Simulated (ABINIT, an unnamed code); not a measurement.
# Converging GW for HgS (P3_221) in ABINIT

Aim: raise bands and screening cutoff together for HgS (P3_221) and follow gap and time.

Method: PBE and many-body steps on it, plane waves, in ABINIT 10.8.3.

## 1. Set-up

It takes space group P3_221 (No. 154, trigonal). The conventional cell has a = 4.431 Å, b = 4.431 Å, c = 9.746 Å, α = 90.00°, β = 90.00°, γ = 120.00°. Nearest to Hg lie 2 S at 2.39 Å. Nearest to S lie 2 Hg at 2.39 Å. Farther neighbours and most contacts between anions are not listed.

Coordinates:

```cif
data_structure
_symmetry_space_group_name_H-M 'P 1'
_symmetry_Int_Tables_number 1
_cell_length_a 4.4307
_cell_length_b 4.4307
_cell_length_c 9.7456
_cell_angle_alpha 90.000
_cell_angle_beta 90.000
_cell_angle_gamma 120.000
_cell_volume 165.69
loop_
_atom_site_label
_atom_site_type_symbol
_atom_site_fract_x
_atom_site_fract_y
_atom_site_fract_z
_atom_site_occupancy
Hg1 Hg 0.24155 0.00000 0.66667 1
Hg2 Hg 0.75845 0.75845 0.00000 1
Hg3 Hg 0.00000 0.24155 0.33333 1
S4 S 0.54349 0.00000 0.16667 1
S5 S 0.45651 0.45651 0.50000 1
S6 S 0.00000 0.54349 0.83333 1
```

The cell and positions are those that the Materials Project relaxed with its own functionals (PBE, PBE+U or r2SCAN), kept fixed. Spin-orbit coupling is left out unless a step names it.

## 2. Empty states on the mesh, 3×3×2 mesh, 585 bands

This step: ABINIT 10.8.3; DFT, PBE, plane waves, norm-conserving pseudopotentials.

The sums over transitions need many empty states on a uniform mesh; this step solves for them.

File run.abi:

```
acell 3*1.0 Angstrom
rprim 
  4.430708136521 0.000000000020 0.000000000000
  -2.215354068278 3.837105802972 0.000000000000
  0.000000000000 0.000000000000 9.745591000000
ntypat 2
znucl 80 16
natom 6
typat 1 1 1 2 2 2
xred 
  0.241550000000 -0.000000000000 0.666666666667
  0.758450000000 0.758450000000 -0.000000000000
  0.000000000000 0.241550000000 0.333333333333
  0.543488000000 -0.000000000000 0.166666666667
  0.456512000000 0.456512000000 0.500000000000
  0.000000000000 0.543488000000 0.833333333333
pp_dirpath "pseudos"
pseudos "Hg.upf, S.upf"
ecut 29
ngkpt 3 3 2
nshiftk 1
shiftk 0 0 0
kptopt 1
chksymbreak 0
iscf -2
irdden 1
istwfk *1
nband 585
nbdbuf 52
tolwfr 1e-09
nstep 60
prtvol 0
indata_prefix "in"
outdata_prefix "out"
tmpdata_prefix "tmp"
```

Started as:

```
$ OMP_NUM_THREADS=1 mpirun -n 16 abinit run.abi > log
```

Numbers of over 12 decimals in the logs are rounded to 6 here.

Log:

```text
.Version 10.8.3 of ABINIT. v10.8.2 released Aug 2026.

 Symmetries : space group P3_2 2 1 (#154); Bravais hP (primitive hexag.)
[... echo of the input left out ...]
== DATASET  1 ==================================================================
-   mpi_nproc: 16, omp_nthreads: 1 (-1 if OMP is not activated)
-    --> not optimal distribution: autoparal keyword recommended in input file <--

--- !DatasetInfo
iteration_state: {dtset: 1, }
dimensions: {natom: 6, nkpt: 6, mband: 585, nsppol: 1, nspinor: 1, nspden: 1, mpw: 8400, }
cutoff_energies: {ecut:  29.0, pawecutdg:  -1.0, }
[...]
4.56110    4.56602    4.56602    4.58256    4.58279    4.58874    4.59781    4.59819
   4.60480    4.61119    4.61135    4.63772    4.64005    4.64365    4.64589    4.65945
   4.67374
 prteigrs : prtvol=0 or 1, do not print more k-points.

== END DATASET(S) ==============================================================
================================================================================

 -outvars: echo values of variables after computation  --------
            nband         585
             nkpt           6
          spgroup         154
 [... the other variables as echoed above ...]

 Calculation completed.
```

Wall time 12 min (16 MPI ranks of AMD EPYC 7R43, shared host); peak memory 1.8 GiB; 3.1 h of CPU time.

This step gave:

```yaml
gap: 1.689 eV
k_of_the_valence_top: 0, 0, 0.5
k_of_the_conduction_bottom: 0, 0, 0
least_direct_gap: 1.701 eV
k_points_computed: 6
lowest_point_of_the_top_converged_band_above_the_valence_top: 112.3808 eV
```

On this mesh the gap is 1.689 eV.

The density comes from a self-consistent run that is not shown.

## 3. Screening, 3×3×2 mesh, 100 bands, screening to 76.2 eV

The RPA dielectric matrix is built and inverted for each q.

This step: RPA screening on PBE, plane waves, norm-conserving pseudopotentials.

run.abi: that of step 2 with these lines changed.

```diff
@@ -24,10 +24,11 @@
 chksymbreak 0
-iscf -2
-irdden 1
 istwfk *1
-nband 585
-nbdbuf 52
-tolwfr 1e-09
-nstep 60
-prtvol 0
+occopt 1
+irdwfk 1
+optdriver 3
+nband 100
+ecuteps 2.8
+inclvkb 2
+awtr 1
+symchi 1
 indata_prefix "in"
```

Log:

```text
.Version 10.8.3 of ABINIT. v10.8.2 released Aug 2026.

 Symmetries : space group P3_2 2 1 (#154); Bravais hP (primitive hexag.)
[... echo of the input left out ...]
== DATASET  1 ==================================================================
-   mpi_nproc: 16, omp_nthreads: 1 (-1 if OMP is not activated)

--- !DatasetInfo
iteration_state: {dtset: 1, }
dimensions: {natom: 6, nkpt: 6, mband: 100, nsppol: 1, nspinor: 1, nspden: 1, mpw: 8400, }
cutoff_energies: {ecut:  29.0, pawecutdg:  -1.0, }
electrons: {nelect:   7.80000000E+01, charge:   0.00000000E+00, occopt:   1.00000000E+00, tsmear:   1.00000000E-02, }

 SCREENING: Calculation of the susceptibility and dielectric matrices

 Based on a program developped by R.W. Godby, V. Olevano, G. Onida, and L. Reining.
 Incorporated in ABINIT by V. Olevano, G.-M. Rignanese, and M. Torrent.
.Using double precision arithmetic ; gwpc =  8

[... cell and pseudopotentials left out ...]
--------------------------------------------------------------------------------

 ==== K-mesh for the wavefunctions ====
 Number of points in the irreducible wedge :     6
[... list of points left out ...]
 Together with  6 symmetry operations and time-reversal symmetry
 yields    18 points in the full Brillouin Zone.

 ==== Q-mesh for the screening function ====
 Number of points in the irreducible wedge :     6
[... list of points left out ...]
 Together with  6 symmetry operations and time-reversal symmetry
 yields    18 points in the full Brillouin Zone.

 setmesh: FFT mesh size selected  =    24x   24x   60
          total number of points  =        34560

 vcoul_init : cutoff-mode = AUXILIARY_FUNCTION
 q-points for optical limit:   1
     1)      0.000010    0.000020    0.000030

- screening: taking advantage of time-reversal symmetry
- Maximum band index for partially occupied states nbvw = 39
- Remaining bands to be divided among processors   nbcw = 61
- Number of bands treated by each node ~3

 Number of electrons calculated from density =   78.0000; Expected =   78.0000
 average of density, n =  0.069761
 r_s =    1.5070
 omega_plasma =   25.4778 [eV]

 calculating chi0 at frequencies [eV] :
  1    0.000000E+00    0.000000E+00
  2    0.000000E+00    2.547781E+01

--------------------------------------------------------------------------------
  q-point number  1        q = ( 0.000000, 0.000000, 0.000000) [r.l.u.]
--------------------------------------------------------------------------------
[... chi0 elements left out ...]
 For q-point:  0.000010 0.000020 0.000030
  dielectric constant =   6.2968
  dielectric constant without local fields =   7.6659

  Average fulfillment of the sum rule on Im[epsilon] for q-point    1 :     38.31  [%]
[... wings left out ...]
  q-point number  2        q = ( 0.333333, 0.000000, 0.000000) [r.l.u.]
--------------------------------------------------------------------------------
[... chi0 elements left out ...]
  Average fulfillment of the sum rule on Im[epsilon] for q-point    2 :     39.95  [%]

 [... 4 further q-points ...]
```

Run time: 26 s. Hardware: 16 MPI ranks; peak memory 5 GiB.

This step gave:

```
ε∞ with local fields, on this mesh, along the program's q direction : 6.297
the same without local fields                                       : 7.666
plasma frequency                                                    : 25.48 eV
plane waves in the screening matrix                                 : 247
```

Local fields lower ε∞ by 18 %. On a Γ-centred mesh this coarse the value itself is usually too large, while a short band sum pulls it down.

## 4. 100 bands, 76.2 eV

The self-energy is evaluated for the states that the input lists, and the levels follow from it, in one-shot runs by the linearised quasiparticle equation.

This step: G0W0 on PBE, plane waves, norm-conserving pseudopotentials.

run.abi: that of step 3 with these lines changed.

```diff
@@ -27,8 +27,17 @@
 irdwfk 1
-optdriver 3
+optdriver 4
 nband 100
+gwcalctyp 0
+ecutsigx 29
+symsigma 1
+nkptgw 2
+kptgw 
+  0.0000000000 0.0000000000 0.5000000000
+  0.0000000000 0.0000000000 0.0000000000
+bdgw 
+  38 41
+  38 42
 ecuteps 2.8
-inclvkb 2
-awtr 1
-symchi 1
+irdscr 1
+ppmodel 1
 indata_prefix "in"
```

Log:

```text
.Version 10.8.3 of ABINIT. v10.8.2 released Aug 2026.

 Symmetries : space group P3_2 2 1 (#154); Bravais hP (primitive hexag.)
[... echo of the input left out ...]
== DATASET  1 ==================================================================
-   mpi_nproc: 16, omp_nthreads: 1 (-1 if OMP is not activated)

--- !DatasetInfo
iteration_state: {dtset: 1, }
dimensions: {natom: 6, nkpt: 6, mband: 100, nsppol: 1, nspinor: 1, nspden: 1, mpw: 8400, }
cutoff_energies: {ecut:  29.0, pawecutdg:  -1.0, }
electrons: {nelect:   7.80000000E+01, charge:   0.00000000E+00, occopt:   1.00000000E+00, tsmear:   1.00000000E-02, }

 SIGMA: Calculation of the GW corrections

 Based on a program developped by R.W. Godby, V. Olevano, G. Onida, and L. Reining.
 Incorporated in ABINIT by V. Olevano, G.-M. Rignanese, and M. Torrent.
.Using double precision arithmetic ; gwpc =  8

[... cell and pseudopotentials left out ...]
--------------------------------------------------------------------------------

 ==== K-mesh for the wavefunctions ====
 Number of points in the irreducible wedge :     6
[... list of points left out ...]
 Together with  6 symmetry operations and time-reversal symmetry
 yields    18 points in the full Brillouin Zone.

 ==== Q-mesh for screening function ====
 Number of points in the irreducible wedge :     6
[... list of points left out ...]
 Together with  6 symmetry operations and time-reversal symmetry
 yields    18 points in the full Brillouin Zone.

 vcoul_init : cutoff-mode = AUXILIARY_FUNCTION
 q-points for optical limit:   1
     1)      0.000010    0.000020    0.000030
 setmesh: FFT mesh size selected  =    36x   36x   90
          total number of points  =       116640

 Number of electrons calculated from density =   78.0000; Expected =   78.0000
 average of density, n =  0.069761
 r_s =    1.5070
 omega_plasma =   25.4778 [eV]

 === KS Band Gaps ===
  >>>> For spin  1
   Minimum direct gap =   1.7008 [eV], located at k-point      :   0.0000  0.0000  0.0000
   Fundamental gap    =   1.6891 [eV], Top of valence bands at :   0.0000  0.0000  0.5000
                                       Bottom of conduction at :   0.0000  0.0000  0.0000
 SIGMA fundamental parameters:
 PLASMON POLE MODEL  1
 number of plane-waves for SigmaX                 8355
 number of plane-waves for SigmaC and W            247
 number of plane-waves for wavefunctions          8355
 number of bands                                   100
 number of independent spin polarizations            1
 number of spinorial components                      1
 number of k-points in IBZ                           6
 number of q-points in IBZ                           6
 number of symmetry operations                       6
 number of k-points in BZ                           18
 number of q-points in BZ                           18
 number of frequencies for dSigma/dE                 9
 frequency step for dSigma/dE [eV]                0.25
 number of omega for Sigma on real axis              0
 max omega for Sigma on real axis  [eV]           0.00
 zcut for avoiding poles [eV]                     0.10

 EPSILON^-1 parameters (SCR file):
 dimension of the eps^-1 matrix on file            247
 dimension of the eps^-1 matrix used               247
 number of plane-waves for wavefunctions          8355
 number of bands                                   100
 number of q-points in IBZ                           6
 number of frequencies                               2
 number of real frequencies                          1
 number of imag frequencies                          1

 matrix elements of self-energy operator (all in [eV])

 Perturbative Calculation

--- !SelfEnergy_ee
iteration_state: {dtset: 1, }
kpoint     : [   0.000,    0.000,    0.500, ]
spin       : 1
KS_gap     :    2.466
QP_gap     :    3.607
Delta_QP_KS:    1.141
data: !SigmaeeData |
     Band     E0 <VxcDFT>   SigX SigC(E0)      Z dSigC/dE  Sig(E)    E-E0       E
       38   3.615 -14.231 -17.161   2.956   0.779  -0.284 -14.211   0.020   3.635
       39   3.615 -14.231 -17.161   2.956   0.779  -0.284 -14.211   0.020   3.635
       40   6.081 -13.892 -10.137  -2.310   0.804  -0.244 -12.731   1.161   7.242
       41   6.081 -13.892 -10.137  -2.310   0.804  -0.244 -12.731   1.161   7.242

--- !SelfEnergy_ee
iteration_state: {dtset: 1, }
kpoint     : [   0.000,    0.000,    0.000, ]
spin       : 1
KS_gap     :    1.701
QP_gap     :    2.744
Delta_QP_KS:    1.043
data: !SigmaeeData |
     Band     E0 <VxcDFT>   SigX SigC(E0)      Z dSigC/dE  Sig(E)    E-E0       E
       38   3.603 -14.146 -17.065   2.951   0.778  -0.285 -14.122   0.024   3.628
       39   3.603 -14.146 -17.065   2.951   0.778  -0.285 -14.122   0.024   3.628
       40   5.304 -14.418 -11.225  -1.866   0.805  -0.243 -13.351   1.068   6.372
       41   7.061 -11.670  -7.643  -2.773   0.813  -0.230 -10.650   1.020   8.081
       42   7.061 -11.670  -7.643  -2.773   0.813  -0.230 -10.650   1.020   8.081

== END DATASET(S) ==============================================================
================================================================================

 -outvars: echo values of variables after computation  --------
           etotal      0.0000000000E+00
            nband         100
             nkpt           6
          spgroup         154
 [... the other variables as echoed above ...]

 Calculation completed.
```

The job ended after 7.3 s (16 MPI ranks; peak memory 2.5 GiB; 1.8 min of CPU time).

This step gave:

```
G0W0 gap on the points computed              : 2.737 eV
starting gap on the mesh                     : 1.689 eV
k of the valence top                         : 0, 0, 0.5
k of the conduction bottom                   : 0, 0, 0
Z at the valence top                         : 0.779
Z at the conduction bottom                   : 0.805
least direct G0W0 gap on the computed points : 2.744 eV
```

The gap on the mesh goes from 1.69 eV to 2.74 eV, a correction of +1.05 eV.

## 5. Screening, 3×3×2 mesh, 240 bands, screening to 141.5 eV

This step: RPA screening on PBE, plane waves, norm-conserving pseudopotentials.

run.abi: that of step 4 with these lines changed.

```diff
@@ -27,17 +27,8 @@
 irdwfk 1
-optdriver 4
-nband 100
-gwcalctyp 0
-ecutsigx 29
-symsigma 1
-nkptgw 2
-kptgw 
-  0.0000000000 0.0000000000 0.5000000000
-  0.0000000000 0.0000000000 0.0000000000
-bdgw 
-  38 41
-  38 42
-ecuteps 2.8
-irdscr 1
-ppmodel 1
+optdriver 3
+nband 240
+ecuteps 5.2
+inclvkb 2
+awtr 1
+symchi 1
 indata_prefix "in"
```

Log:

```text
.Version 10.8.3 of ABINIT. v10.8.2 released Aug 2026.

 Symmetries : space group P3_2 2 1 (#154); Bravais hP (primitive hexag.)
[... echo of the input left out ...]
== DATASET  1 ==================================================================
-   mpi_nproc: 16, omp_nthreads: 1 (-1 if OMP is not activated)

--- !DatasetInfo
iteration_state: {dtset: 1, }
dimensions: {natom: 6, nkpt: 6, mband: 240, nsppol: 1, nspinor: 1, nspden: 1, mpw: 8400, }
cutoff_energies: {ecut:  29.0, pawecutdg:  -1.0, }
electrons: {nelect:   7.80000000E+01, charge:   0.00000000E+00, occopt:   1.00000000E+00, tsmear:   1.00000000E-02, }

 SCREENING: Calculation of the susceptibility and dielectric matrices

 Based on a program developped by R.W. Godby, V. Olevano, G. Onida, and L. Reining.
 Incorporated in ABINIT by V. Olevano, G.-M. Rignanese, and M. Torrent.
.Using double precision arithmetic ; gwpc =  8

[... cell and pseudopotentials left out ...]
--------------------------------------------------------------------------------

 ==== K-mesh for the wavefunctions ====
 Number of points in the irreducible wedge :     6
[... list of points left out ...]
 Together with  6 symmetry operations and time-reversal symmetry
 yields    18 points in the full Brillouin Zone.

 ==== Q-mesh for the screening function ====
 Number of points in the irreducible wedge :     6
[... list of points left out ...]
 Together with  6 symmetry operations and time-reversal symmetry
 yields    18 points in the full Brillouin Zone.

 setmesh: FFT mesh size selected  =    27x   27x   72
          total number of points  =        52488

 vcoul_init : cutoff-mode = AUXILIARY_FUNCTION
 q-points for optical limit:   1
     1)      0.000010    0.000020    0.000030

- screening: taking advantage of time-reversal symmetry
- Maximum band index for partially occupied states nbvw = 39
- Remaining bands to be divided among processors   nbcw = 201
- Number of bands treated by each node ~12

 Number of electrons calculated from density =   78.0000; Expected =   78.0000
 average of density, n =  0.069761
 r_s =    1.5070
 omega_plasma =   25.4778 [eV]

 calculating chi0 at frequencies [eV] :
  1    0.000000E+00    0.000000E+00
  2    0.000000E+00    2.547781E+01

--------------------------------------------------------------------------------
  q-point number  1        q = ( 0.000000, 0.000000, 0.000000) [r.l.u.]
--------------------------------------------------------------------------------
[... chi0 elements left out ...]
 For q-point:  0.000010 0.000020 0.000030
  dielectric constant =   6.3112
  dielectric constant without local fields =   7.7809

  Average fulfillment of the sum rule on Im[epsilon] for q-point    1 :     71.22  [%]
[... wings left out ...]
  q-point number  2        q = ( 0.333333, 0.000000, 0.000000) [r.l.u.]
--------------------------------------------------------------------------------
[... chi0 elements left out ...]
  Average fulfillment of the sum rule on Im[epsilon] for q-point    2 :     72.90  [%]

 [... 4 further q-points ...]
```

Wall time 2.3 min (16 MPI ranks); peak memory 7.4 GiB; 37 min of CPU time.

Numbers from this step:

- ε∞ with local fields, on this mesh, along the program's q direction: 6.311
- the same without local fields: 7.781
- plasma frequency: 25.48 eV
- plane waves in the screening matrix: 649

(Part 1 of 2 ends here.)

[Paths, hosts, dates, memory and timing lines, banners, echoed tables and standing remarks are left out of the program output.]

[Logs are printed without paths, hosts, clocks, repeated set-up lines and the standing remarks that a program may print on its own settings, such as how far it seeks lower states.]

[Runs of the session that timed out or met a known fault of the program may be left out.]

[Hosts, paths, dates, database ids (printed as entryN), source tags and the programs' standing remarks are cut or masked in the printed files.]

[G0W0 gaps are taken among the corrected bands and points alone; a level outside them can change the order at an edge.]

[Where the unnamed code stands beside ABINIT at settings called matched, ABINIT's density can come from a denser mesh and the files from another edition; pairs whose starting gaps differed by over 0.03 eV were left out, so agreement reads better than it is.]
